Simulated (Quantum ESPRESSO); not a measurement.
**Collinear magnetic orders of MnCO3 with Quantum ESPRESSO**

Does MnCO3 prefer parallel or opposed moments?

Method: PBEsol with U = 4 eV on Mn d (ortho-atomic projectors); plane waves with GBRV 1.5 PBEsol potentials, no spin-orbit coupling, in Quantum ESPRESSO 7.5.

## 1. The structure

It takes space group R3c (No. 161, trigonal). The conventional cell has a = 4.778 Å, b = 4.778 Å, c = 15.508 Å, α = 90.00°, β = 90.00°, γ = 120.00°. Nearest to Mn lie 6 O at 2.18 to 2.19 Å. C has 3 O at 1.29 Å nearest. Nearest to O lie 1 C at 1.29 Å and 2 Mn at 2.18 to 2.19 Å. Farther neighbours and most contacts between anions are not listed.

The cell comes from Materials Project 2023-11-01, a database of computed structures, and need not be the stable phase.

## 2. Run 1, typed as ferro ++

The signs are those of the starting moments on the seeded atoms, the atoms that are given a moment.

pw.in

```
&CONTROL
  calculation = 'scf'
  prefix = 'pwscf'
  outdir = './tmp'
  pseudo_dir = './pseudo'
  disk_io = 'nowf'
/
&SYSTEM
  ibrav = 0
  nat = 10
  ntyp = 3
  ecutwfc = 40
  ecutrho = 280
  nbnd = 55
  occupations = 'smearing'
  smearing = 'fd'
  degauss = 0.00367493
  nspin = 2
  starting_magnetization(1) = 0.3
  starting_magnetization(2) = 0
  starting_magnetization(3) = 0
/
&ELECTRONS
  conv_thr = 2d-08
  electron_maxstep = 150
  mixing_beta = 0.3
/
ATOMIC_SPECIES
Mn     54.9380 mn_pbesol_v1.5.uspp.F.UPF
C      12.0110 c_pbesol_v1.2.uspp.F.UPF
O      15.9990 o_pbesol_v1.2.uspp.F.UPF
CELL_PARAMETERS angstrom
   2.3888978080    1.3792307925    5.1691778627
  -2.3888978080    1.3792307925    5.1691778627
   0.0000000000   -2.7584615850    5.1691778627
ATOMIC_POSITIONS crystal
Mn      0.9898762800    0.9898762800    0.9898762800
Mn      0.4898762800    0.4898762800    0.4898762800
C       0.7403212100    0.7403212100    0.7403212100
C       0.2403212100    0.2403212100    0.2403212100
O       0.2410439500    0.5101445800    0.9694996900
O       0.9694996900    0.2410439500    0.5101445800
O       0.5101445800    0.9694996900    0.2410439500
O       0.4694996900    0.0101445800    0.7410439500
O       0.0101445800    0.7410439500    0.4694996900
O       0.7410439500    0.4694996900    0.0101445800
K_POINTS automatic
6 6 6 0 0 0
HUBBARD {ortho-atomic}
U Mn-3d 4.0000
```

Started as:

```sh
> OMP_NUM_THREADS=1 mpirun -n 4 pw.x -nk 4 -in pw.in > pw.out
```

The log of the run:

```text
Program PWSCF v.7.5 starts

     Message from routine setup:
     using ibrav=0 with symmetry is DISCOURAGED, use correct ibrav instead

     K-points division:     npool     =       4
     Subspace diagonalization in iterative solution of the eigenvalue problem:

     G-vector sticks info
     --------------------
     sticks:   dense  smooth     PW     G-vecs:    dense   smooth      PW
     Sum        2029    1159    361                54509    23535    4017

     Using Slab Decomposition

     bravais-lattice index     =            0
     lattice parameter (alat)  =      11.0722  a.u.
     unit-cell volume          =     689.6105 (a.u.)^3
     number of atoms/cell      =           10
     number of atomic types    =            3
     number of electrons       =        74.00
     number of Kohn-Sham states=           55
     kinetic-energy cutoff     =      40.0000  Ry
     charge density cutoff     =     280.0000  Ry
     scf convergence threshold =      2.0E-08
     mixing beta               =       0.3000
     number of iterations used =            8  plain     mixing
     Exchange-correlation= SLA  PW   PSX  PSC
                           (   1   4  10   8   0   0   0)
     Hubbard projectors: ortho-atomic
     Hubbard parameters of DFT+U (Dudarev formulation) in eV:
     U(Mn-3d) =  4.0000

     Internal variables: lda_plus_u =T, lda_plus_u_kind = 0

     Internal variables: orbital_resolved =F, hub_pot_fix =F, apply_U = F

     celldm(1)=  11.072168  celldm(2)=   0.000000  celldm(3)=   0.000000
     celldm(4)=   0.000000  celldm(5)=   0.000000  celldm(6)=   0.000000

     crystal axes: (cart. coord. in units of alat)
               a(1) = (   0.407722   0.235398   0.882242 )
               a(2) = (  -0.407722   0.235398   0.882242 )
               a(3) = (   0.000000  -0.470796   0.882242 )

     reciprocal axes: (cart. coord. in units 2 pi/alat)
               b(1) = (  1.226327  0.708020  0.377825 )
               b(2) = ( -1.226327  0.708020  0.377825 )
               b(3) = (  0.000000 -1.416040  0.377825 )

     PseudoPot. # 1 for Mn read from file:
     mn_pbesol_v1.5.uspp.F.UPF
     Pseudo is Ultrasoft + core correction, Zval = 15.0
     Generated by new atomic code, or converted to UPF format
     Using radial grid of  859 points,  6 beta functions with:
                l(1) =   0
                l(2) =   0
                l(3) =   1
                l(4) =   1
                l(5) =   2
                l(6) =   2
     Q(r) pseudized with  8 coefficients,  rinner =    0.950   0.950   0.950
                                                       0.950   0.950

     PseudoPot. # 2 for C  read from file:
     c_pbesol_v1.2.uspp.F.UPF
     Pseudo is Ultrasoft + core correction, Zval =  4.0
     Generated by new atomic code, or converted to UPF format
     Using radial grid of  721 points,  4 beta functions with:
                l(1) =   0
                l(2) =   0
                l(3) =   1
                l(4) =   1
     Q(r) pseudized with  8 coefficients,  rinner =    1.100   1.100   1.100

     PseudoPot. # 3 for O  read from file:
     o_pbesol_v1.2.uspp.F.UPF
     Pseudo is Ultrasoft + core correction, Zval =  6.0
     Generated by new atomic code, or converted to UPF format
     Using radial grid of  737 points,  5 beta functions with:
                l(1) =   0
                l(2) =   0
                l(3) =   1
                l(4) =   1
                l(5) =   2
     Q(r) pseudized with  8 coefficients,  rinner =    0.900   0.900   0.900
                                                       0.900   0.900

     atomic species   valence    mass     pseudopotential
     Mn               15.00    54.93800     Mn( 1.00)
     C                 4.00    12.01100     C ( 1.00)
     O                 6.00    15.99900     O ( 1.00)

     Starting magnetic structure
     atomic species   magnetization
     Mn              0.300
     C               0.000
     O               0.000

      6 Sym. Ops. (no inversion) found ( 3 have fractional translation)

   Cartesian axes

     site n.     atom                  positions (alat units)
         1        Mn     tau(   1) = (  -0.0000000  -0.0000000   2.6199309  )
         2        Mn     tau(   2) = (   0.0000000   0.0000000   1.2965681  )
         3        C      tau(   3) = (   0.0000000   0.0000000   1.9594271  )
         4        C      tau(   4) = (  -0.0000000   0.0000000   0.6360643  )
         5        O      tau(   5) = (  -0.1097182  -0.2796085   1.5180632  )
         6        O      tau(   6) = (   0.2970072   0.0447856   1.5180632  )
         7        O      tau(   7) = (  -0.1872890   0.2348230   1.5180632  )
         8        O      tau(   8) = (   0.1872890  -0.2359734   1.0769423  )
         9        O      tau(   9) = (  -0.2980035  -0.0442103   1.0769423  )
        10        O      tau(  10) = (   0.1107145   0.2801838   1.0769423  )

     number of k points=    32  Fermi-Dirac smearing, width (Ry)=  0.0037
                       cart. coord. in units 2pi/alat
        k(    1) = (   0.0000000   0.0000000   0.0000000), wk =   0.0046296
        k(    2) = (   0.0000000  -0.2360067   0.0629709), wk =   0.0277778
        k(    3) = (   0.0000000  -0.4720134   0.1259418), wk =   0.0277778
        k(    4) = (  -0.0000000   0.7080201  -0.1889127), wk =   0.0138889
        k(    5) = (  -0.2043878  -0.1180034   0.1259418), wk =   0.0277778
        [... 27 further k-points ...]

     Dense  grid:    54509 G-vectors     FFT dimensions: (  60,  60,  60)

     Smooth grid:    23535 G-vectors     FFT dimensions: (  48,  48,  48)

     Check: negative core charge=   -0.000031
     Generating pointlists ...
     new r_m :   0.1538 (alat units)  1.7028 (a.u.) for type    1
     new r_m :   0.0909 (alat units)  1.0068 (a.u.) for type    2
     new r_m :   0.0909 (alat units)  1.0068 (a.u.) for type    3

     Initial potential from superposition of free atoms

     starting charge      72.9998, renormalised to      74.0000

     STARTING HUBBARD OCCUPATIONS:

     =================== HUBBARD OCCUPATIONS ===================
     ------------------------ ATOM    1 ------------------------
     Tr[ns(  1)] (up, down, total) =   5.00000  0.00000  5.00000
     Atomic magnetic moment for atom   1 =   5.00000
     [... lines left out ...]
     ------------------------ ATOM    2 ------------------------
     Tr[ns(  2)] (up, down, total) =   5.00000  0.00000  5.00000
     Atomic magnetic moment for atom   2 =   5.00000
     [... lines left out ...]
     Number of occupied Hubbard levels =   10.0000

     Atomic wfc used for Hubbard projectors are orthogonalized

     Starting wfcs are   58 randomized atomic wfcs

     Self-consistent Calculation

     iteration #  1     ecut=    40.00 Ry     beta= 0.30
     Davidson diagonalization with overlap
     ethr =  1.00E-02,  avg # of iterations =  5.0

     =================== HUBBARD OCCUPATIONS ===================
     ------------------------ ATOM    1 ------------------------
     Tr[ns(  1)] (up, down, total) =   4.95691  0.13183  5.08873
     Atomic magnetic moment for atom   1 =   4.82508
     [... lines left out ...]
     ------------------------ ATOM    2 ------------------------
     Tr[ns(  2)] (up, down, total) =   4.95691  0.13183  5.08873
     Atomic magnetic moment for atom   2 =   4.82508
     [... lines left out ...]
     Number of occupied Hubbard levels =   10.1775

     total energy              =    -638.39967800 Ry
     estimated scf accuracy    <       1.19462422 Ry

     total magnetization       =    10.00 Bohr mag/cell
     absolute magnetization    =    10.00 Bohr mag/cell

     iteration #  2     ecut=    40.00 Ry     beta= 0.30
     Davidson diagonalization with overlap
     ethr =  1.61E-03,  avg # of iterations =  2.1

     total energy              =    -638.55834153 Ry
     estimated scf accuracy    <       0.10213152 Ry

     total magnetization       =    10.00 Bohr mag/cell
     absolute magnetization    =    10.00 Bohr mag/cell

     iteration #  3     ecut=    40.00 Ry     beta= 0.30
     Davidson diagonalization with overlap
     ethr =  1.38E-04,  avg # of iterations =  7.5

     negative rho (up, down):  0.000E+00 2.257E-04

     total energy              =    -638.57266514 Ry
     estimated scf accuracy    <       0.03368173 Ry

     total magnetization       =    10.00 Bohr mag/cell
     absolute magnetization    =    10.00 Bohr mag/cell

     [... further iterations left out ...]

     iteration #  7     ecut=    40.00 Ry     beta= 0.30
     Davidson diagonalization with overlap
     ethr =  4.95E-08,  avg # of iterations =  2.0

     negative rho (up, down):  0.000E+00 7.362E-04

     total energy              =    -638.57503461 Ry
     estimated scf accuracy    <       0.00000761 Ry

     total magnetization       =    10.00 Bohr mag/cell
     absolute magnetization    =    10.00 Bohr mag/cell

     iteration #  8     ecut=    40.00 Ry     beta= 0.30
     Davidson diagonalization with overlap
     ethr =  1.03E-08,  avg # of iterations =  2.0

     negative rho (up, down):  0.000E+00 7.347E-04

     total energy              =    -638.57503629 Ry
     estimated scf accuracy    <       0.00000081 Ry

     total magnetization       =    10.00 Bohr mag/cell
     absolute magnetization    =    10.00 Bohr mag/cell

     iteration #  9     ecut=    40.00 Ry     beta= 0.30
     Davidson diagonalization with overlap
     ethr =  1.09E-09,  avg # of iterations =  2.1

     negative rho (up, down):  0.000E+00 7.355E-04

     total energy              =    -638.57503680 Ry
     estimated scf accuracy    <       0.00000046 Ry

     total magnetization       =    10.00 Bohr mag/cell
     absolute magnetization    =    10.00 Bohr mag/cell

     iteration # 10     ecut=    40.00 Ry     beta= 0.30
     Davidson diagonalization with overlap
     ethr =  6.18E-10,  avg # of iterations =  2.0

     negative rho (up, down):  0.000E+00 7.341E-04

     Magnetic moment per site  (integrated on atomic sphere of radius R)
     atom   1 (R=0.154)  charge= 12.4727  magn=  4.2736
     atom   2 (R=0.154)  charge= 12.4727  magn=  4.2736
     atom   3 (R=0.091)  charge=  1.3055  magn=  0.0157
     atom   4 (R=0.091)  charge=  1.3055  magn=  0.0157
     atom   5 (R=0.091)  charge=  3.3221  magn=  0.0271
     atom   6 (R=0.091)  charge=  3.3221  magn=  0.0271
     atom   7 (R=0.091)  charge=  3.3221  magn=  0.0271
     atom   8 (R=0.091)  charge=  3.3221  magn=  0.0271
     atom   9 (R=0.091)  charge=  3.3221  magn=  0.0271
     atom  10 (R=0.091)  charge=  3.3221  magn=  0.0271

     End of self-consistent calculation

     =================== HUBBARD OCCUPATIONS ===================
     ------------------------ ATOM    1 ------------------------
     Tr[ns(  1)] (up, down, total) =   4.97650  0.21096  5.18745
     Atomic magnetic moment for atom   1 =   4.76554
     [... lines left out ...]
     ------------------------ ATOM    2 ------------------------
     Tr[ns(  2)] (up, down, total) =   4.97650  0.21096  5.18745
     Atomic magnetic moment for atom   2 =   4.76554
     [... lines left out ...]
     Number of occupied Hubbard levels =   10.3749

     [... lines left out ...]
     the Fermi energy is     9.0996 ev

!    total energy              =    -638.57503714 Ry
     estimated scf accuracy    <          9.3E-09 Ry
     smearing contrib. (-TS)   =      -0.00000000 Ry
     internal energy E=F+TS    =    -638.57503714 Ry

     The total energy is F=E-TS. E is the sum of the following terms:
     one-electron contribution =    -326.01592324 Ry
     hartree contribution      =     198.23340130 Ry
     xc contribution           =    -103.65680141 Ry
     ewald contribution        =    -407.20049276 Ry
     Hubbard energy            =       0.06477897 Ry

     total magnetization       =    10.00 Bohr mag/cell
     absolute magnetization    =    10.00 Bohr mag/cell

     convergence has been achieved in  10 iterations

=------------------------------------------------------------------------------=
   JOB DONE.
=------------------------------------------------------------------------------=
```

The job ended after 60 s (4 MPI ranks of Intel Xeon Platinum 8488C (Sapphire Rapids), shared host; peak memory 0.72 GiB; 4 min of CPU time).

Spin moment in the atom's sphere by atom:

```csv
atom,spin moment in the atom's sphere (μB)
Mn1,4.27
Mn2,4.27
C3,0.02
C4,0.02
O5,0.03
O6,0.03
O7,0.03
O8,0.03
O9,0.03
O10,0.03
```

Numbers from this step:

```yaml
smearing_term_ts: 5.28e-15 eV
magnetization: 10 μB
absolute_magnetization: 10.00 μB
final_state: ferromagnetic
```

(Continued in part 2 of 2.)

[Logs and program files are shortened in this print: banners, set-up blocks, solver, clock and traceback lines can be left out without a mark of their own.]

[Logs are printed without paths, hosts, clocks, repeated set-up lines and the standing remarks that a program may print on its own settings, such as how far it seeks lower states.]

[Hosts, paths, dates, database ids (printed as entryN), source tags and the programs' standing remarks are cut or masked in the printed files.]

[Where a cell is said to come from a database of computed structures, the database is the Materials Project.]
